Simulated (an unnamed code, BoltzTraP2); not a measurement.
# Li2HN: band edges, effective masses and transport, part 2 of 4

Aim: where do the bands of Li2HN have their extrema, how heavy are electrons and holes, and what Seebeck coefficient follows?

unnamed code; DFT PBEsol, scalar-relativistic, plane waves, PAW.

So far, gap on the ground-state mesh (eV): step 2 (a first look on a coarse mesh) 2.68; step 3 (relaxing cell and atoms, k-mesh 10×10×10, smearing width 0.02 eV) 2.97. The relaxed cell has a, b, c = 3.541, 5.485, 3.189 Å (conventional setting).

## 5. Bands over the whole zone

Transport needs the bands over the whole zone. They are solved at fixed density on 12×12×12 points, with empty bands.

input.yaml reads:

```yaml
crystal:
  lattice:
    - [-1.7703192799, 2.7427372211, 1.5944344328]
    - [1.7703192799, -2.7427372211, 1.5944344328]
    - [1.7703192799, 2.7427372211, -1.5944344328]
  atoms:
    - { symbol: Li, position: [0.7933914464, 0.5011693439, 0.2922221025] }
    - { symbol: Li, position: [0.2089472413, 0.5011693439, 0.7077778975] }
    - { symbol: H, position: [0.2716835783, 0.2716835783, 0.0] }
    - { symbol: "N", position: [0.9459777339, 0.9459777339, 0.0] }
kpoints:
  mp_grid: { grid: [10, 10, 10] }
  band_path:
    path:
      - [[0.0, 0.0, 0.0], [0.5, -0.5, 0.5], [0.35415372, -0.35415372, 0.64584628]]
      - [[-0.35415372, 0.35415372, 0.35415372], [0.0, 0.0, 0.0], [0.33448604, 0.33448604, -0.33448604]]
      - [[0.66551396, -0.33448604, 0.33448604], [0.5, -0.5, 0.5]]
      - [[0.0, 0.0, 0.0], [0.0, 0.5, 0.0], [0.25, 0.25, 0.25], [0.5, 0.0, 0.0], [0.0, 0.0, 0.0], [0.0, 0.0, 0.5], [0.25, 0.25, 0.25]]
    npoints: 8
hamiltonian:
  xc: pbesol
scf:
  occupations: { method: gaussian, width: 0.01 }
  n_extra_bands: 10
output:
  eigenvalues: true
  boltztrap: { nscf_kmesh: [12, 12, 12] }
checkpoint:
  read: start.run
  write: ck
  compress: false
  write_wavefunctions: false
  write_every: 100000
```

Command:

```console
> dft run input.yaml --threads 2 --pin off --max-ram 5120MiB --backend cpu --events-out ev --progress --plain --runs-dir out
```

Numbers of over 12 decimals in the logs are rounded to 6 here.

The program printed:

```text
Warning: checkpoint.read: basis.xc_grid differs: saved 2, current 1 (points along each axis for each point of the dense box; where the key is left out runs that use forces, runs that use the stress, dielectric runs by a finite field, finite-displacement phonons, runs of phonons.displacement_patterns under a GGA or a meta-GGA, phonons by method: dfpt, dielectric runs by the response, runs on support functions, runs on [...]
[...]
Crystal: 4 atoms, lattice volume = 30.967 Å³
Basis set: ecut = 420 eV, 589 PW (Γ)
Bands: 16, of which v1, the nominal top of the filled ones, is band 6 counted from 1 (5 counted from 0)
Symmetry: 4 space group operations
[...]
k-points: 171 of 1000 (time reversal used)
[...]
SCF iter   1: F=—  HF=-802.040945 eV  |F-HF|=—  |Δ(HF+E_count)|=         —  Δρ=1.38e-6  dr2=2.16e-10  ethr=2.68e-8  ⟨swp⟩=3.0  Hψ=21405  notcnv=0
eigensolver tolerance schedule: the retry pair's looser diagonalisation over-reported the residual by 14871.58 of it (diagonalisation noise at 0.15 of the residual, at the tolerance the schedule requests for it); recorded, not acted on — ethr = c·dr2/N_el stays at c = 1.0e-1
[...]
SCF iter   6: F=-802.040945 eV  HF=-802.040945 eV  |F-HF|=3.41e-13  |Δ(HF+E_count)|=  2.27e-13  Δρ=9.40e-10  dr2=1.00e-16  ethr=1.00e-12  ⟨swp⟩=1.0  Hψ=6156  notcnv=0
SCF 1 converged in 6 iterations: F = -802.040945 eV  dr2 = 1.00e-16
[...]
NSCF: frozen V_eff on 92 k-points
[...]
SCF converged after 6 iterations
Free energy (F): -802.040945 eV
[...]
Internal energy: -802.040945 eV  (E = F + TS)
E sigma→0 (E₀):  -802.040945 eV
Fermi energy:    4.588077 eV
[...]
--- Band table (eV; the first three rows and the last of 171) ---
  k-point 0: bands = [... 2 lower, -10.9670, 0.8270, 3.0459, 3.0994, 6.6026, 10.3066, 11.0954, 13.1162, ... 6 higher]
  k-point 1: bands = [... 2 lower, -10.9477, 0.8087, 2.6852, 2.9975, 6.8633, 10.4298, 11.2501, 13.2360, ... 6 higher]
  k-point 2: bands = [... 2 lower, -10.8955, 0.7588, 1.8929, 2.7851, 7.4217, 10.6487, 11.5173, 13.3950, ... 6 higher]
  k-point 170: bands = [... 2 lower, -10.7119, 0.2682, 0.9240, 1.6587, 6.3797, 11.9544, 13.7165, 14.4281, ... 6 higher]
```

Run time: 6.7 s. Hardware: 2 threads of Arm Neoverse V2, shared host; peak memory 0.36 GiB; 13 s of CPU time.

The electronic bands at the labelled points (eV, zero at the Fermi level of the run; v1 is the highest filled band, c1 the lowest empty one):

| point | v3 | v2 | v1 | c1 | c2 | c3 |
| --- | --- | --- | --- | --- | --- | --- |
| Γ | -3.76 | -1.54 | -1.49 | 2.02 | 5.72 | 6.51 |
| halfway | -4.07 | -2.79 | -2.32 | 2.56 | 6.47 | 7.87 |
| X | -4.32 | -3.66 | -2.93 | 1.79 | 7.37 | 9.13 |
| halfway | -4.26 | -3.62 | -3.25 | 2.31 | 7.45 | 9.07 |
| F0 | -4.10 | -3.75 | -3.45 | 3.33 | 6.84 | 8.84 |
| jump to Σ0 | -4.10 | -3.75 | -3.45 | 3.33 | 6.84 | 8.84 |
| halfway | -3.85 | -3.22 | -2.45 | 3.57 | 5.73 | 7.44 |
| Γ | -3.76 | -1.54 | -1.49 | 2.02 | 5.72 | 6.51 |
| halfway | -6.46 | -1.93 | -1.48 | 3.48 | 6.40 | 7.75 |
| Λ0 | -6.78 | -3.12 | -2.25 | 4.00 | 7.70 | 7.84 |
| jump to G0 | -6.78 | -3.12 | -2.25 | 4.00 | 7.70 | 7.84 |
| halfway | -5.32 | -3.53 | -2.74 | 2.80 | 8.00 | 8.71 |
| X | -4.32 | -3.66 | -2.93 | 1.79 | 7.37 | 9.13 |
| jump to Γ | -3.76 | -1.54 | -1.49 | 2.02 | 5.72 | 6.51 |
| halfway | -5.56 | -2.37 | -2.16 | 3.05 | 7.04 | 7.59 |
| R | -6.86 | -2.77 | -2.67 | 1.49 | 7.59 | 9.27 |
| halfway | -6.85 | -3.01 | -2.63 | 2.23 | 6.85 | 8.63 |
| W | -6.85 | -3.18 | -2.62 | 3.39 | 5.45 | 8.57 |
| halfway | -7.13 | -2.73 | -2.21 | 4.16 | 5.04 | 8.69 |
| S | -7.36 | -2.33 | -1.71 | 4.70 | 5.50 | 7.68 |
| halfway | -5.77 | -1.96 | -1.65 | 3.54 | 6.12 | 7.58 |
| Γ | -3.76 | -1.54 | -1.49 | 2.02 | 5.72 | 6.51 |
| halfway | -3.87 | -3.10 | -1.92 | 3.15 | 6.12 | 6.99 |
| T | -4.33 | -3.84 | -2.28 | 4.25 | 6.10 | 6.55 |
| halfway | -5.53 | -3.91 | -2.29 | 4.53 | 5.37 | 7.68 |
| W | -6.85 | -3.18 | -2.62 | 3.39 | 5.45 | 8.57 |

The electronic bands as a text plot (rows in eV, shown from -7.4 to 6.3 only; labels by their first letter):

```
    6.0 |+++      + +++++          +               + + +++++++
    5.4 |          +                       +++  +++   +       +++
    4.9 |                                     ++++           +
    4.3 |          +         +                +   +        ++ +
    3.7 |         + +      ++ ++             +     +      +    ++
    3.2 |        +   +    +         ++     ++       +    +
    2.6 | +++   +     +  +      +     +                ++
    2.0 |+   +++       ++        +++   +  +          ++
    1.5 |                               ++
    0.9 |
    0.3 |
   -0.2 |
   -0.8 |
   -1.4 |*             ******      *               *****
   -2.0 | **         ***  ****      **        *******  ****
   -2.5 |  ***      **       ****    *************      *  ******
   -3.1 |   * **  ***         ** **       ****           *      *
   -3.7 |**  ***********        ****                 *******  **
   -4.2 |  *********    *         *                       ****
   -4.8 |                *       *  *               *
   -5.4 |                       *    *                        *
   -5.9 |                 *    *      *            *
   -6.5 |                  *  *        **         *            **
   -7.1 |                   **           *********
         Γ    X F|Σ     Γ    Λ|G X|Γ     R  W   S     Γ    T    W
```

On this path the gap is indirect, 2.96 eV, with the valence top between Γ and Λ0 and the conduction bottom at R. The least direct gap is 3.50 eV.

## 6. Search between mesh points

An extremum need not lie on a mesh point. Small steps around each candidate give slope and curvature, and a Newton step moves towards the true extremum.

input.yaml, the sections that differ from step 5:

```yaml
kpoints:
  mp_grid: { grid: [10, 10, 10] }
output:
  eigenvalues: true
  eigenstates:
    kpoints:
      - [0.166666667, 0.166666667, -0.166666667]
      - [0.141870493, 0.19146284, -0.141870493]
      - [0.20508312, 0.128250213, -0.128250213]
      - [0.188999289, 0.188999289, -0.188999289]
      - [0.176297659, 0.157035674, -0.12196859]
      - [0.12196859, 0.211364744, -0.176297659]
      - [0.164924673, 0.199991758, -0.164924673]
      - [0.133341575, 0.16840866, -0.133341575]
      - [0.20962275, 0.155293681, -0.155293681]
      - [0.178039652, 0.123710583, -0.123710583]
      - [0.19146284, 0.141870493, -0.19146284]
      - [0.128250213, 0.20508312, -0.20508312]
      - [0.144334044, 0.144334044, -0.144334044]
      - [0.157035674, 0.176297659, -0.211364744]
      - [0.211364744, 0.12196859, -0.157035674]
      - [0.16840866, 0.133341575, -0.16840866]
      - [0.199991758, 0.164924673, -0.199991758]
      - [0.123710583, 0.178039652, -0.178039652]
      - [0.155293681, 0.20962275, -0.20962275]
# crystal, hamiltonian, scf, checkpoint: as in step 5
```

The program printed:

```text
[...]
Crystal: 4 atoms, lattice volume = 30.967 Å³
Basis set: ecut = 420 eV, 589 PW (Γ)
Bands: 16, of which v1, the nominal top of the filled ones, is band 6 counted from 1 (5 counted from 0)
Symmetry: 4 space group operations
[...]
k-points: 171 of 1000 (time reversal used)
[...]
SCF iter   6: F=-802.040945 eV  HF=-802.040945 eV  |F-HF|=3.41e-13  |Δ(HF+E_count)|=  2.27e-13  Δρ=9.40e-10  dr2=1.00e-16  ethr=1.00e-12  ⟨swp⟩=1.0  Hψ=6156  notcnv=0
SCF 1 converged in 6 iterations: F = -802.040945 eV  dr2 = 1.00e-16
[...]
SCF converged after 6 iterations
Free energy (F): -802.040945 eV
[...]
Internal energy: -802.040945 eV  (E = F + TS)
E sigma→0 (E₀):  -802.040945 eV
Fermi energy:    4.588077 eV
[...]
--- Band table (eV; the first three rows and the last of 171) ---
  k-point 0: bands = [... 2 lower, -10.9670, 0.8270, 3.0459, 3.0994, 6.6026, 10.3066, 11.0954, 13.1162, ... 6 higher]
  k-point 1: bands = [... 2 lower, -10.9477, 0.8087, 2.6852, 2.9975, 6.8633, 10.4298, 11.2501, 13.2360, ... 6 higher]
  k-point 2: bands = [... 2 lower, -10.8955, 0.7588, 1.8929, 2.7851, 7.4217, 10.6487, 11.5173, 13.3950, ... 6 higher]
  k-point 170: bands = [... 2 lower, -10.7119, 0.2682, 0.9240, 1.6587, 6.3797, 11.9544, 13.7165, 14.4281, ... 6 higher]
```

It took 3.3 s on 2 threads; peak memory 0.36 GiB; 6.4 s of CPU time.

## 7. Locating the extrema

input.yaml, the sections that differ from step 6:

```yaml
output:
  eigenvalues: true
  eigenstates:
    kpoints:
      - [0.14425092, 0.14425092, -0.14425092]
      - [0.135985529, 0.152516311, -0.135985529]
      - [0.157056404, 0.131445435, -0.131445435]
      - [0.151695127, 0.151695127, -0.151695127]
      - [0.14746125, 0.141040589, -0.129351561]
      - [0.129351561, 0.159150279, -0.14746125]
      - [0.143670255, 0.155359283, -0.143670255]
      - [0.133142556, 0.144831584, -0.133142556]
      - [0.158569614, 0.140459925, -0.140459925]
      - [0.148041915, 0.129932225, -0.129932225]
      - [0.152516311, 0.135985529, -0.152516311]
      - [0.131445435, 0.157056404, -0.157056404]
      - [0.136806712, 0.136806712, -0.136806712]
      - [0.141040589, 0.14746125, -0.159150279]
      - [0.159150279, 0.129351561, -0.141040589]
      - [0.144831584, 0.133142556, -0.144831584]
      - [0.155359283, 0.143670255, -0.155359283]
      - [0.129932225, 0.148041915, -0.148041915]
      - [0.140459925, 0.158569614, -0.158569614]
# crystal, kpoints, hamiltonian, scf, checkpoint: as in step 6
```

The program printed:

```text
[...]
Crystal: 4 atoms, lattice volume = 30.967 Å³
Basis set: ecut = 420 eV, 589 PW (Γ)
Bands: 16, of which v1, the nominal top of the filled ones, is band 6 counted from 1 (5 counted from 0)
Symmetry: 4 space group operations
[...]
k-points: 171 of 1000 (time reversal used)
[...]
--- Band table (eV; the first three rows and the last of 171) ---
  k-point 0: bands = [... 2 lower, -10.9670, 0.8270, 3.0459, 3.0994, 6.6026, 10.3066, 11.0954, 13.1162, ... 6 higher]
  k-point 1: bands = [... 2 lower, -10.9477, 0.8087, 2.6852, 2.9975, 6.8633, 10.4298, 11.2501, 13.2360, ... 6 higher]
  k-point 2: bands = [... 2 lower, -10.8955, 0.7588, 1.8929, 2.7851, 7.4217, 10.6487, 11.5173, 13.3950, ... 6 higher]
  k-point 170: bands = [... 2 lower, -10.7119, 0.2682, 0.9240, 1.6587, 6.3797, 11.9544, 13.7165, 14.4281, ... 6 higher]
[key lines of the parts left out:]
SCF converged after 6 iterations
Free energy (F): -802.040945 eV
Fermi energy:    4.588077 eV
```

Run time: 3.3 s. Hardware: 2 threads; peak memory 0.36 GiB; 6.4 s of CPU time.

## 8. Curvature at the band edges

Central differences along 13 directions give the curvature at each extremum. Two step lengths are used, which the caption names.

input.yaml, the sections that differ from step 7:

```yaml
output:
  eigenvalues: true
  eigenstates:
    kpoints:
      - [0.0, -0.5, 0.0]
      - [-0.002254041, -0.497745959, 0.002254041]
      - [0.003492161, -0.503492161, 0.003492161]
      - [0.002030097, -0.497969903, -0.002030097]
      - [0.000875484, -0.500875484, 0.004063178]
      - [-0.004063178, -0.495936822, -0.000875484]
      - [-0.000158352, -0.496970657, 0.000158352]
      - [-0.003029343, -0.499841648, 0.003029343]
      [... 257 more points cut here ...]
# crystal, kpoints, hamiltonian, scf, checkpoint: as in step 7
```

The program printed:

```text
[...]
Crystal: 4 atoms, lattice volume = 30.967 Å³
Basis set: ecut = 420 eV, 589 PW (Γ)
Bands: 16, of which v1, the nominal top of the filled ones, is band 6 counted from 1 (5 counted from 0)
Symmetry: 4 space group operations
[...]
k-points: 171 of 1000 (time reversal used)
[...]
SCF iter   6: F=-802.040945 eV  HF=-802.040945 eV  |F-HF|=3.41e-13  |Δ(HF+E_count)|=  2.27e-13  Δρ=9.40e-10  dr2=1.00e-16  ethr=1.00e-12  ⟨swp⟩=1.0  Hψ=6156  notcnv=0
SCF 1 converged in 6 iterations: F = -802.040945 eV  dr2 = 1.00e-16
[...]
SCF converged after 6 iterations
Free energy (F): -802.040945 eV
[...]
Internal energy: -802.040945 eV  (E = F + TS)
E sigma→0 (E₀):  -802.040945 eV
Fermi energy:    4.588077 eV
[...]
--- Band table (eV; the first three rows and the last of 171) ---
  k-point 0: bands = [... 2 lower, -10.9670, 0.8270, 3.0459, 3.0994, 6.6026, 10.3066, 11.0954, 13.1162, ... 6 higher]
  k-point 1: bands = [... 2 lower, -10.9477, 0.8087, 2.6852, 2.9975, 6.8633, 10.4298, 11.2501, 13.2360, ... 6 higher]
  k-point 2: bands = [... 2 lower, -10.8955, 0.7588, 1.8929, 2.7851, 7.4217, 10.6487, 11.5173, 13.3950, ... 6 higher]
  k-point 170: bands = [... 2 lower, -10.7119, 0.2682, 0.9240, 1.6587, 6.3797, 11.9544, 13.7165, 14.4281, ... 6 higher]
```

Run time: 6.1 s. Hardware: 2 threads; peak memory 0.36 GiB.

This step gave:

```yaml
gap: 2.954 eV
least_direct_gap_at_the_extrema: 3.503 eV
```

Principal masses from central differences at 0.008 and 0.03 1/Å; none where several bands meet, where no mass tensor could be fitted or where the gap at the point is too small for a parabola. Band extrema:

| band | point | k1 | k2 | k3 | valleys in the zone | degeneracy | E - E_VBM (eV) | direct gap there (eV) | m1 (m_e) | m2 (m_e) | m3 (m_e) | DOS mass of one valley (m_e) | conductivity mass (m_e) | non-parabolicity (1/eV) |
| --- | --- | --- | --- | --- | --- | --- | --- | --- | --- | --- | --- | --- | --- | --- |
| conduction | R | 0 | -0.5 | 0 | 2 | 1 | 2.954 | 4.157 | 0.372 | 0.377 | 0.681 | 0.457 | 0.441 | - |
| conduction | X | -0.5 | -0.5 | -0.5 | 1 | 1 | 3.26 | 4.721 | 0.3 | 0.433 | 1.05 | 0.514 | 0.455 | - |
| conduction | Γ | 0 | 0 | 0 | 1 | 1 | 3.483 | 3.503 | 0.466 | 0.57 | 0.589 | 0.539 | 0.536 | - |
| valence | Γ-LAMBDA_0 0.42 | 0.1394 | 0.1394 | -0.1394 | 2 | 1 | 0 | 4.69 | 0.655 | 1.87 | 4.14 | 1.72 | 1.3 | - |
| valence | Γ | 0 | 0 | 0 | 1 | 1 | -0.0201 | 3.503 | 0.563 | 1.14 | 5.35 | 1.51 | 1.06 | - |

Cartesian directions of the cell. Directional masses, by row:

| band | point | branch from the edge | offset from the edge (eV) | m along 100 (m_e) | m along 010 (m_e) | m along 001 (m_e) | m along 110 (m_e) | m along 101 (m_e) | m along 011 (m_e) | m along 111 (m_e) |
| --- | --- | --- | --- | --- | --- | --- | --- | --- | --- | --- |
| conduction | R | 1 | 0 | 0.585 | 0.373 | 0.415 | 0.455 | 0.631 | 0.393 | 0.512 |
| conduction | X | 1 | 0 | 0.433 | 1.05 | 0.3 | 0.613 | 0.355 | 0.467 | 0.455 |
| conduction | Γ | 1 | 0 | 0.57 | 0.589 | 0.467 | 0.579 | 0.513 | 0.52 | 0.536 |
| valence | Γ-LAMBDA_0 0.42 | 1 | 0 | 0.654 | 1.86 | 4.15 | 0.971 | 1.13 | 2.57 | 1.31 |
| valence | Γ | 1 | 0 | 1.06 | 0.545 | 4.94 | 0.778 | 1.87 | 1 | 1.09 |
| valence | Γ | 2 | 0.0535 | 0.449 | 1.08 | - | 0.611 | 0.944 | 2.54 | 0.97 |

Band alignment, in eV, zero at the valence-band maximum:

|  | energy (eV) |
| --- | --- |
| conduction R | 2.95 |
| conduction X | 3.26 |
| conduction Γ | 3.48 |
| valence Γ-LAMBDA_0 0.42 | 0.00 |
| valence Γ | -0.02 |
| valence Γ | -0.07 |

The refined gap is 2.954 eV, 17 meV under the value on the ground-state mesh, which misses an extremum.

(Continued in part 3 of 4.)

[Launcher and loader lines and one remark on files are left out of these logs.]

[Logs are printed without paths, hosts, clocks, repeated set-up lines and the standing remarks that a program may print on its own settings, such as how far it seeks lower states.]

[Hosts, paths, dates, database ids (printed as entryN), source tags and the programs' standing remarks are cut or masked in the printed files.]
